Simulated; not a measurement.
**Mg_Si (0) in a 108-atom cell of SiC (P6_3mc)**

How does the lattice of SiC (P6_3mc) respond to Mg_Si at charge 0, and which states lie at the filling edge? The model is a cell of 108 host atoms with 1 Si taken out and 1 Mg put in.

Main program and level: unnamed code; plane-wave PAW DFT, r2SCAN; relaxation and single points of a defect supercell.

### 1. Set-up

The cell holds 108 atoms: 53 Si, 54 C and 1 Mg. Its edges and angles: a = 9.236 Å, b = 9.236 Å, c = 15.108 Å, α = 90.0°, β = 90.0°, γ = 120.0°. It derives from SiC (space group P6_3mc). Nearest the centre at fractional (0.667, 0.667, 0.500): Mg101 at 0.00 Å, C71 at 1.89 Å, C107 at 1.89 Å, C59 at 1.89 Å, C104 at 1.89 Å, Si77 at 3.08 Å, Si53 at 3.08 Å, Si5 at 3.08 Å.

Known beforehand: the electronic dielectric constant, (7.09, 7.09, 7.35), and the static one, (10.43, 10.43, 10.95), computed on the host (DFPT, PBEsol, on the r2SCAN cell), and a cell off the functional's own equilibrium shifts the ionic part.

The cell's shortest repeat is 9.2 Å.

Spin is on, and the cell's moment is fixed at 2 μB.

### 2. Relaxing the atoms, r2SCAN

Random displacements of about 0.05 Å break the site symmetry at the start, so that the relaxation can reach a distorted minimum if there is one. Forces are taken at one point at (¼, ¼, ¼). The moment is locked at 2 μB to get this spin state; other moments, where tried, are runs of their own.

Input file q0_M2.relax/input.yaml:

```yaml
crystal:
  lattice:
    - [3.07866498, 0.0, 0.0]
    - [-1.53933249, 2.66620208, 0.0]
    - [0.0, 0.0, 15.1078644]
  atoms:
    - { symbol: Si, position: [0.33333333, 0.66666667, 0.8329854] }
    - { symbol: Si, position: [0.66666667, 0.33333333, 0.3329854] }
    - { symbol: Si, position: [0.66666667, 0.33333333, 0.66650102] }
    - { symbol: Si, position: [0.33333333, 0.66666667, 0.16650102] }
    - { symbol: Si, position: [0.0, 0.0, 0.49972248] }
    - { symbol: Si, position: [0.0, 0.0, 0.99972248] }
    - { symbol: C, position: [0.0, 0.0, 0.87436694] }
    - { symbol: C, position: [0.0, 0.0, 0.37436694] }
    - { symbol: C, position: [0.33333333, 0.66666667, 0.70799668] }
    - { symbol: C, position: [0.66666667, 0.33333333, 0.20799668] }
    - { symbol: C, position: [0.66666667, 0.33333333, 0.54152848] }
    - { symbol: C, position: [0.33333333, 0.66666667, 0.04152848] }
  supercell: [3, 3, 1]
  defects: [{ substitution: { at: 100, symbol: Mg } }]
basis:
  ecutwfc: 500
  xc_grid: 2
hamiltonian:
  xc: r2scan
  pseudopotentials: { kind: paw, paw: { folder: soft_1 } }
kpoints:
  mp_grid: { grid: [1, 1, 1], shift: [0.25, 0.25, 0.25] }
magnetization:
  spin_polarized: true
  initial_magnetization: 2
  spin_locking: { lock_magnetization: hard }
scf:
  occupations: { method: fixed }
  max_iter: 80
output:
  forces: true
  charged_corrections:
    epsilon: [7.09, 7.09, 7.35]
    static_epsilon: [10.43, 10.43, 10.95]
relax:
  f_tol: 0.02
  max_steps: 80
  random_displacement: { amplitude: 0.05, seed: 2741 }
checkpoint:
  write: "../q0_M2.relax.run"
  compress: false
  write_wavefunctions: true
  write_every: 100000
```

Command:

```console
> dft run input.yaml --threads 4 --pin off --max-ram 15073MiB --backend cpu --events-out ev --progress --plain --runs-dir out
```

Numbers of over 12 decimals in the logs are rounded to 6 here.

Log:

```text
[... repeated set-up lines and file paths are left out, and long positions are rounded to six places ...]
Warning: This run holds its total moment fixed (magnetization.spin_locking.lock_magnetization: hard) and mixes its density by anderson or broyden (scf.mixing.algorithm, typed or taken by auto). [...]
Engine: dft, x86_64-unknown-linux-gnu
Pseudopotentials: kind: paw
Pseudopotential: Si, paw, valence charge 4, recommended cutoff 500 eV (meta_gga), soft_1/Si.paw
Pseudopotential: C, paw, valence charge 4, recommended cutoff 500 eV (meta_gga), soft_1/C.paw
Pseudopotential: Mg, paw, valence charge 10, recommended cutoff 500 eV (meta_gga), soft_1/Mg.paw
Functional definition: r2SCAN
  parameter k0 = 0.174
  parameter k1 = 0.065
  parameter a1 = 4.9479
  exchange = r2scan_x(k0 = k0, k1 = k1, a1 = a1)
  correlation = r2scan_c
Crystal: 108 atoms, lattice volume = 1116.095 Å³
Basis set: ecut = 500 eV, 28399 PW (Γ), exchange–correlation on 144×144×240 points (8 copies of the dense FFT grid, shifted against one another)
Bands: 328, of which v1, the nominal top of the filled ones, is band 219 counted from 1 (218 counted from 0)
Symmetry: 1 space group operations
k-points: 1
Non-local potential: Si, projectors of the file, l = 0: 2, l = 1: 2, l = 2: 1
Non-local potential: C, projectors of the file, l = 0: 2, l = 1: 2, l = 2: 1
Non-local potential: Mg, projectors of the file, l = 0: 3, l = 1: 2, l = 2: 1
PAW form: soft (Blöchl's): semilocal exchange-correlation on the pseudo side does not see the compensation charge
PAW frozen core: Si, regenerated for the run's functional (the file was generated under x = pbe(κ = 0.804, μ = 0.219515), c = pbe(β = 0.066725))
PAW frozen core: C, regenerated for the run's functional (the file was generated under x = pbe(κ = 0.804, μ = 0.219515), c = pbe(β = 0.066725))
PAW frozen core: Mg, regenerated for the run's functional (the file was generated under x = pbe(κ = 0.804, μ = 0.219515), c = pbe(β = 0.066725))
PAW one-centre angular grid: Si, 302 points (default); XC on 160 Gauss nodes
PAW one-centre angular grid: C, 302 points (default); XC on 219 of its mesh's 2255 points in the sphere
PAW one-centre angular grid: Mg, 302 points (default); XC on 224 Gauss nodes
Initial density: superposition of atomic densities (chi_scale 0.1, normalization cell, long waves kept (reshape's long-wave potential 0.42 eV rms))
Starting moments: Σ|m| = 2 μB on 108 of 108 sites
Initial wavefunctions: pseudopotential atomic-orbital guess
Functional: x = r2scan, c = r2scan; τ floored in thin density (d = 2e-4 eV/Å³)
SCF iter   1: F=—  HF=-49489.527162 eV  |F-HF|=—  |Δ(HF+E_count)|=         —  Δρ=7.27e-2 (↑7.27e-2 ↓7.13e-2)  dr2=3.10e2  dr2_τ=7.45e0  dr2_m=4.95e-2  M=2.000 μB ∫|m|=2.006 μB  β_m=1.20  ethr=3.10e-3  ⟨swp⟩=5.0  Hψ=2224  notcnv=0  defer=210
preconditioner: auto → Resta (q_TF=auto, 2.334 Å⁻¹)  ε∞=3.8  [insulator: Δε(μ)=0.048 eV  Ē_g=13.655 eV  n_scr=244 (ndim 8)  ℏωp=23.0 eV  f_vac=0.000  ε∞_Penn≈3.8]
spin=Collinear: Resta preconditioning applied to the charge; magnetization (m = ρ↑ − ρ↓) channel mixes plain (no charge-response kernel on spin).
SCF iter   2: F=—  HF=-49429.783150 eV  |F-HF|=—  |Δ(HF+E_count)|=    5.97e1  Δρ=4.20e-2 (↑4.20e-2 ↓4.17e-2)  dr2=9.64e1  dr2_τ=4.17e-1  dr2_m=9.19e-2  M=2.000 μB ∫|m|=2.376 μB  β_m=1.20  ethr=3.10e-3  ⟨swp⟩=3.0  Hψ=1113  notcnv=0  defer=212  κ⁻¹=1.0e0(r=1)
SCF iter   3: F=—  HF=-49412.425555 eV  |F-HF|=—  |Δ(HF+E_count)|=    1.74e1  Δρ=1.77e-2 (↑1.68e-2 ↓1.77e-2)  dr2=1.09e1  dr2_τ=4.70e-2  dr2_m=7.66e-2  M=2.000 μB ∫|m|=2.454 μB  β_m=1.20  ethr=3.10e-3  ⟨swp⟩=3.5  Hψ=895  notcnv=0  defer=212  κ⁻¹=7.1e-2(r=2)
SCF iter   4: F=—  HF=-49412.964010 eV  |F-HF|=—  |Δ(HF+E_count)|=   5.38e-1  Δρ=1.10e-2 (↑1.10e-2 ↓1.08e-2)  dr2=3.38e0  dr2_τ=1.83e-2  dr2_m=7.54e-3  M=2.000 μB ∫|m|=2.335 μB  β_m=1.20  ethr=2.48e-3  ⟨swp⟩=3.0  Hψ=1016  notcnv=0  defer=214  κ⁻¹=1.2e-2(r=3)
SCF iter   5: F=—  HF=-49413.428530 eV  |F-HF|=—  |Δ(HF+E_count)|=   4.65e-1  Δρ=5.11e-3 (↑4.95e-3 ↓5.11e-3)  dr2=7.54e-1  dr2_τ=4.54e-3  dr2_m=5.57e-3  M=2.000 μB ∫|m|=2.308 μB  β_m=1.20  ethr=7.71e-4  ⟨swp⟩=3.5  Hψ=807  notcnv=0  defer=214  κ⁻¹=1.7e-3(r=4)
SCF iter   6: F=—  HF=-49413.520803 eV  |F-HF|=—  |Δ(HF+E_count)|=   9.23e-2  Δρ=2.42e-3 (↑2.38e-3 ↓2.42e-3)  dr2=1.81e-1  dr2_τ=1.25e-3  dr2_m=2.55e-3  M=2.000 μB ∫|m|=2.301 μB  β_m=1.20  ethr=1.72e-4  ⟨swp⟩=2.5  Hψ=655  notcnv=0  defer=214  κ⁻¹=8.5e-4(r=5)
SCF iter   7: F=—  HF=-49413.547204 eV  |F-HF|=—  |Δ(HF+E_count)|=   2.64e-2  Δρ=8.07e-4 (↑7.27e-4 ↓8.07e-4)  dr2=2.47e-2  dr2_τ=2.52e-4  dr2_m=9.81e-4  M=2.000 μB ∫|m|=2.298 μB  β_m=1.20  ethr=4.13e-5  ⟨swp⟩=3.0  Hψ=833  notcnv=0  defer=214  κ⁻¹=2.0e-4(r=6)
SCF iter   8: F=—  HF=-49413.551226 eV  |F-HF|=—  |Δ(HF+E_count)|=   4.02e-3  Δρ=4.21e-4 (↑4.15e-4 ↓4.21e-4)  dr2=5.38e-3  dr2_τ=5.55e-5  dr2_m=1.52e-4  M=2.000 μB ∫|m|=2.292 μB  β_m=1.20  ethr=5.64e-6  ⟨swp⟩=2.5  Hψ=829  notcnv=0  defer=214  κ⁻¹=3.4e-5(r=7)
SCF iter   9: F=—  HF=-49413.552091 eV  |F-HF|=—  |Δ(HF+E_count)|=   8.65e-4  Δρ=2.96e-4 (↑2.72e-4 ↓2.96e-4)  dr2=2.32e-3  dr2_τ=1.75e-5  dr2_m=3.90e-5  M=2.000 μB ∫|m|=2.290 μB  β_m=1.20  ethr=1.23e-6  ⟨swp⟩=2.0  Hψ=988  notcnv=0  defer=214  κ⁻¹=6.4e-6(r=8)
SCF iter  10: F=—  HF=-49413.552476 eV  |F-HF|=—  |Δ(HF+E_count)|=   3.85e-4  Δρ=1.86e-4 (↑1.86e-4 ↓1.85e-4)  dr2=8.12e-4  dr2_τ=7.40e-6  dr2_m=8.48e-6  M=2.000 μB ∫|m|=2.290 μB  β_m=1.20  ethr=5.30e-7  ⟨swp⟩=2.5  Hψ=846  notcnv=0  defer=214  κ⁻¹=3.8e-6(r=8)
SCF iter  11: F=—  HF=-49413.552841 eV  |F-HF|=—  |Δ(HF+E_count)|=   3.65e-4  Δρ=8.94e-5 (↑5.43e-5 ↓8.94e-5)  dr2=2.07e-4  dr2_τ=2.48e-6  dr2_m=1.77e-5  M=2.000 μB ∫|m|=2.288 μB  β_m=1.20  ethr=1.85e-7  ⟨swp⟩=2.0  Hψ=876  notcnv=0  defer=214  κ⁻¹=1.1e-5(r=8)
SCF iter  12: F=—  HF=-49413.552881 eV  |F-HF|=—  |Δ(HF+E_count)|=   3.95e-5  Δρ=3.38e-5 (↑2.16e-5 ↓3.38e-5)  dr2=3.17e-5  dr2_τ=3.70e-7  dr2_m=2.86e-6  M=2.000 μB ∫|m|=2.288 μB  β_m=1.20  ethr=4.73e-8  ⟨swp⟩=2.0  Hψ=840  notcnv=0  defer=214  κ⁻¹=1.1e-5(r=8)
SCF iter  13: F=—  HF=-49413.552885 eV  |F-HF|=—  |Δ(HF+E_count)|=   4.07e-6  Δρ=2.23e-5 (↑1.23e-5 ↓2.23e-5)  dr2=1.30e-5  dr2_τ=1.69e-7  dr2_m=1.21e-6  M=2.000 μB ∫|m|=2.289 μB  β_m=1.20  ethr=2.28e-9  ⟨swp⟩=4.0  Hψ=1786  notcnv=0  κ⁻¹=1.1e-5(r=8)
SCF iter  14: F=—  HF=-49413.552885 eV  |F-HF|=—  |Δ(HF+E_count)|=   2.97e-7  Δρ=8.90e-6 (↑6.09e-6 ↓8.90e-6)  dr2=2.03e-6  dr2_τ=2.78e-8  dr2_m=1.68e-7  M=2.000 μB ∫|m|=2.289 μB  β_m=1.20  ethr=2.28e-9  ⟨swp⟩=4.0  Hψ=1666  notcnv=0  κ⁻¹=7.4e-6(r=8)
[...]
relax step   5: F+E_penalty+E_count = -49418.93433979 eV  Δ(F+E_penalty+E_count) = -1.452e-2 eV  max|allowed force component| = 3.658e-2 eV/Å  Δτ_max = 0.0239 Å  (8 SCF iters, dr2 threshold 6.22e-6 eV, accepted)
SCF iter   1: F=—  HF=-49418.935104 eV  |F-HF|=—  |Δ(HF+E_count)|=         —  Δρ=8.67e-5 (↑8.55e-5 ↓8.67e-5)  dr2=2.84e-4  dr2_τ=9.58e-5  dr2_m=7.09e-6  M=2.000 μB ∫|m|=2.298 μB  β_m=1.20  ethr=1.74e-6  ⟨swp⟩=4.5  Hψ=1099  notcnv=0  defer=214
SCF iter   2: F=—  HF=-49418.935209 eV  |F-HF|=—  |Δ(HF+E_count)|=   1.05e-4  Δρ=6.12e-5 (↑6.12e-5 ↓6.02e-5)  dr2=1.43e-4  dr2_τ=6.32e-7  dr2_m=4.63e-7  M=2.000 μB ∫|m|=2.298 μB  β_m=1.20  ethr=6.48e-8  ⟨swp⟩=2.0  Hψ=1110  notcnv=0  defer=214  κ⁻¹=1.0e0(r=1)
SCF iter   3: F=—  HF=-49418.935208 eV  |F-HF|=—  |Δ(HF+E_count)|=   1.02e-6  Δρ=3.15e-5 (↑3.09e-5 ↓3.15e-5)  dr2=3.59e-5  dr2_τ=1.96e-7  dr2_m=8.91e-8  M=2.000 μB ∫|m|=2.298 μB  β_m=1.20  ethr=3.27e-8  ⟨swp⟩=2.0  Hψ=888  notcnv=0  defer=206  κ⁻¹=2.2e-1(r=2)
SCF iter   4: F=—  HF=-49418.934738 eV  |F-HF|=—  |Δ(HF+E_count)|=   4.70e-4  Δρ=1.10e-5 (↑1.10e-5 ↓1.09e-5)  dr2=4.43e-6  dr2_τ=3.91e-8  dr2_m=8.50e-8  M=2.000 μB ∫|m|=2.298 μB  β_m=1.20  ethr=8.20e-9  ⟨swp⟩=2.0  Hψ=888  notcnv=0  defer=206  κ⁻¹=2.0e-2(r=3)
SCF iter   5: F=—  HF=-49418.934738 eV  |F-HF|=—  |Δ(HF+E_count)|=   9.04e-7  Δρ=6.37e-6 (↑5.70e-6 ↓6.37e-6)  dr2=1.44e-6  dr2_τ=8.10e-9  dr2_m=1.67e-8  M=2.000 μB ∫|m|=2.298 μB  β_m=1.20  ethr=1.01e-9  ⟨swp⟩=2.0  Hψ=888  notcnv=0  defer=206  κ⁻¹=2.8e-3(r=4)
SCF iter   6: F=—  HF=-49418.934739 eV  |F-HF|=—  |Δ(HF+E_count)|=   2.39e-7  Δρ=3.23e-6 (↑3.12e-6 ↓3.23e-6)  dr2=2.82e-7  dr2_τ=2.46e-9  dr2_m=8.35e-9  M=2.000 μB ∫|m|=2.298 μB  β_m=1.20  ethr=3.28e-10  ⟨swp⟩=2.0  Hψ=888  notcnv=0  defer=206  κ⁻¹=1.2e-3(r=5)
SCF iter   7: F=—  HF=-49418.934739 eV  |F-HF|=—  |Δ(HF+E_count)|=   1.18e-7  Δρ=2.02e-6 (↑1.80e-6 ↓2.02e-6)  dr2=1.19e-7  dr2_τ=9.26e-10  dr2_m=3.96e-9  M=2.000 μB ∫|m|=2.298 μB  β_m=1.20  ethr=2.28e-11  ⟨swp⟩=4.0  Hψ=1567  notcnv=0  κ⁻¹=3.2e-4(r=6)
SCF iter   8: F=-49418.934739 eV  HF=-49418.934739 eV  |F-HF|=7.41e-9  |Δ(HF+E_count)|=   3.04e-8  Δρ=1.01e-6 (↑9.33e-7 ↓1.01e-6)  dr2=2.83e-8  dr2_τ=1.74e-10  dr2_m=3.97e-10  M=2.000 μB ∫|m|=2.298 μB  ethr=2.28e-11  ⟨swp⟩=4.0  Hψ=1553  notcnv=0
SCF 6 converged in 8 iterations: F = -49418.934739 eV  dr2 = 2.83e-8
relax step   6: F+E_penalty+E_count = -49418.93473885 eV  Δ(F+E_penalty+E_count) = -3.991e-4 eV  max|allowed force component| = 1.284e-2 eV/Å  Δτ_max = 0.0048 Å  (8 SCF iters, accepted)
NSCF: frozen V_eff on 1 k-points
the band table was solved once a step of the walk had ended and its energy, with any forces and stress, was formed, with the checks that follow a solve (3498 applications of the Hamiltonian). They found nothing against the state; [...]
iter 1 solved again at ethr=6.45e-12 eV; its pass at ethr=3.10e-3 eV (dr2=2.83e-8 eV) is discarded
SCF iter   1: F=—  HF=-49418.934739 eV  |F-HF|=—  |Δ(HF+E_count)|=         —  Δρ=1.01e-6 (↑9.32e-7 ↓1.01e-6)  dr2=2.82e-8  dr2_τ=1.74e-10  dr2_m=3.96e-10  M=2.000 μB ∫|m|=2.298 μB  β_m=1.20  ethr=6.45e-12  ⟨swp⟩=1.0  Hψ=1826  notcnv=0
SCF iter   2: F=-49418.934739 eV  HF=-49418.934739 eV  |F-HF|=5.92e-9  |Δ(HF+E_count)|=   5.51e-9  Δρ=7.16e-7 (↑7.00e-7 ↓7.16e-7)  dr2=1.46e-8  dr2_τ=8.85e-11  dr2_m=2.54e-11  M=2.000 μB ∫|m|=2.298 μB  ethr=6.45e-12  ⟨swp⟩=3.0  Hψ=1127  notcnv=0
SCF 7 converged in 2 iterations: F = -49418.934739 eV  dr2 = 1.46e-8
NSCF: frozen V_eff on 1 k-points
the band table was solved once a step of the walk had ended and its energy, with any forces and stress, was formed, with the checks that follow a solve (2131 applications of the Hamiltonian). They found nothing against the state; [...]
SCF converged after 2 iterations
Stability not checked: this state was not tested for a lower state beside it, because the mixer in use, unlike msr1, does not test its closes by its own steps (another_mixer; see scf.mixing.algorithm and scf.lower_state_search)
Magnetization: 2.0000 μB (220.0000 up, 218.0000 down)
Absolute magnetization: 2.3027 μB (∫|ρ↑−ρ↓|, with the PAW one-centre terms)
Spin contamination: 0.0131 ħ² per cell (⟨S²⟩ above its minimum at these occupations)
Per-site moments (μB) at R_I (Å): [(1.7187447121353749e-6, 0.776388), (-0.000568243, 0.776260), (-0.000616736, 0.777565), [... 105 left out ...]
Free energy (F): -49418.934739 eV
Harris-Foulkes:  -49418.934739 eV  (|F-HF|=5.92e-9)
Internal energy: -49418.934739 eV  (E = F + TS)
E sigma→0 (E₀):  -49418.934739 eV
Fermi energy:    9.246776 (↑ 9.246776, ↓ 9.236486) eV
--- Per-component energies (eV) ---
  E_band       = 1031.398490
  E_kinetic    = 7243.834777
  E_local      = -6974.795486  (includes V_loc(G=0)·N_el)
  E_nonlocal   = 2557.724281
  E_hartree    = 2408.753006
  E_xc         = -5452.153529
  E_vxc        = -6349.571429  (∫ρ·V_xc dr)
  E_paw        = -33259.896372  (= ΣΔE_a)
  E_vpaw       = -559.551815  (= ΣTr[D̂ρ^β])
  E_aug_tail   = 0.000764  (compensation charges beyond the density's cutoff)
  E_vtau       = 296.251151  (kinetic-family band-sum trace: ∫τ·v_τ [+ j·A + Jᵃ·Aᵃ] dr)
  E_ewald      = -15936.987227
  E_core_change = -5.414952  (= ΣΔE_core)
  E_smearing   = -0.000000  (= −TS)
  E_closure    = -0.000000  (closes the sum)
  Σ components = -49418.934739   (vs F -49418.934739, Δ=0.00e0)
--- Forces (eV/Å), atoms counted from 1 ---
  atom   1  Si     0.00041619    -0.00027818    -0.00022233
  atom   2  Si     0.00152963     0.00061108     0.00182150
  [... 2 atoms left out ...]
  atom   5  Si     0.00071491    -0.00056654    -0.00121122
  [... 47 atoms left out ...]
  atom  53  Si     0.00691266    -0.00165690     0.00248040
  [... 5 atoms left out ...]
  atom  59  C     -0.00374531     0.00580518     0.00225662
  [... 5 atoms left out ...]
  atom  65  Si     0.00103608     0.00300877     0.00101556
  [... 5 atoms left out ...]
  atom  71  C      0.00062907    -0.00238039     0.00227408
  [... 5 atoms left out ...]
  atom  77  Si    -0.00577637     0.00111694     0.00378791
  [... 11 atoms left out ...]
  atom  89  Si    -0.00295662    -0.00373078     0.00316124
  [... 11 atoms left out ...]
  atom 101  Mg     0.01289628    -0.00065889    -0.00954355
  [... 2 atoms left out ...]
  atom 104  C     -0.00573195    -0.00114757    -0.00076854
  [... 2 atoms left out ...]
  atom 107  C     -0.00183086     0.00168357     0.00553825
  [... 1 atom left out ...]
  max |Σ_I F_I| component: 7.64e-2 eV/Å
--- Band table (eV) ---
  k-point 0 ↑: bands = ["-66.9719", "-32.1240", "-32.1046", "-32.0655", [... 320 left out ...] "18.1407", "18.1729", "18.2032", "18.2258"]
  k-point 0 ↓: bands = ["-66.9453", "-32.0758", "-32.0542", "-32.0378", [... 320 left out ...] "18.1539", "18.1909", "18.2173", "18.2442"]
--- Relaxed structure (6 steps of the walk, 6 accepted, 0 SCFs on fresh bases) ---
  F+E_penalty+E_count = -49418.93473885 eV   max|allowed force component| = 1.284e-2 eV/Å
  atoms:
    - { symbol: Si, position: [0.112032, 0.221839, 0.832885] }
    - { symbol: Si, position: [0.222254, 0.111305, 0.332832] }
    [... 2 atoms left out ...]
    - { symbol: Si, position: [0.001884, 0.000446, 0.500265] }
    [... 47 atoms left out ...]
    - { symbol: Si, position: [0.332843, 0.331687, 0.500104] }
    [... 5 atoms left out ...]
    - { symbol: C, position: [0.543721, 0.422871, 0.545031] }
    [... 5 atoms left out ...]
    - { symbol: Si, position: [0.330672, 0.665792, 0.499458] }
    [... 5 atoms left out ...]
    - { symbol: C, position: [0.542536, 0.791252, 0.546431] }
    [... 5 atoms left out ...]
    - { symbol: Si, position: [0.668133, 0.003061, 0.499440] }
    [... 11 atoms left out ...]
    - { symbol: Si, position: [0.666209, 0.333792, 0.499816] }
    [... 11 atoms left out ...]
    - { symbol: Mg, position: [0.666664, 0.667233, 0.499959] }
    [... 2 atoms left out ...]
    - { symbol: C, position: [0.666340, 0.666947, 0.359256] }
    [... 2 atoms left out ...]
    - { symbol: C, position: [0.910177, 0.789763, 0.545072] }
    [... 1 atom left out ...]
```

Wall time 9.1 min (4 threads of Intel Xeon Platinum 8259CL at 2.50GHz (Skylake/Cascade Lake), shared host); peak memory 5.4 GiB.

Relaxation path:

| step | energy less that of the first step (eV) | largest force component (eV/Å) |
| --- | --- | --- |
| 1 | 0.0000 | 5.7024 |
| 2 | -4.0573 | 2.6163 |
| 3 | -5.3537 | 0.2410 |
| 4 | -5.3669 | 0.3155 |
| 5 | -5.3815 | 0.0366 |
| 6 | -5.3819 | 0.0128 |

The atoms that moved most (Å, from the sites as typed, ahead of the random displacement, the mean shift of all atoms taken out):

| atom | dx | dy | dz | length |
| --- | --- | --- | --- | --- |
| C104 | -0.008 | 0.002 | -0.229 | 0.229 |
| C71 | -0.186 | 0.107 | 0.074 | 0.227 |
| C59 | -0.013 | -0.173 | 0.053 | 0.181 |
| C107 | 0.138 | 0.095 | 0.053 | 0.176 |
| Si62 | -0.028 | 0.015 | -0.017 | 0.036 |
| C69 | -0.010 | 0.007 | 0.030 | 0.032 |
| C33 | 0.014 | 0.006 | 0.028 | 0.032 |
| Si50 | -0.007 | -0.024 | -0.018 | 0.031 |

The largest force component ends at 0.0128 eV/Å, within the tolerance of 0.02 eV/Å. The energy fell by 5.38 eV, counted from the randomly displaced start.

Neighbours of Mg101 at the end:

| atom | distance (Å) |
| --- | --- |
| C107 | 2.064 |
| C59 | 2.070 |
| C71 | 2.105 |
| C104 | 2.126 |
| Si29 | 3.074 |
| Si89 | 3.078 |
| Si5 | 3.087 |
| Si53 | 3.091 |
| Si51 | 3.093 |
| Si99 | 3.093 |
| Si77 | 3.095 |
| Si65 | 3.097 |
| Si63 | 3.107 |
| Si98 | 3.113 |
| Si62 | 3.114 |
| Si50 | 3.117 |

[end of part 1 of 2]

[Logs are printed without paths, hosts, clocks, repeated set-up lines and the standing remarks that a program may print on its own settings, such as how far it seeks lower states.]

[Hosts, paths, dates, database ids (printed as entryN), source tags and the programs' standing remarks are cut or masked in the printed files.]

[A defect's name tells the site on which it was built; relaxed atoms can leave that site.]

[For some hosts the program warned that the k-mesh of the response run may be too coarse for force constants and the static dielectric constant; such warnings are not shown here.]
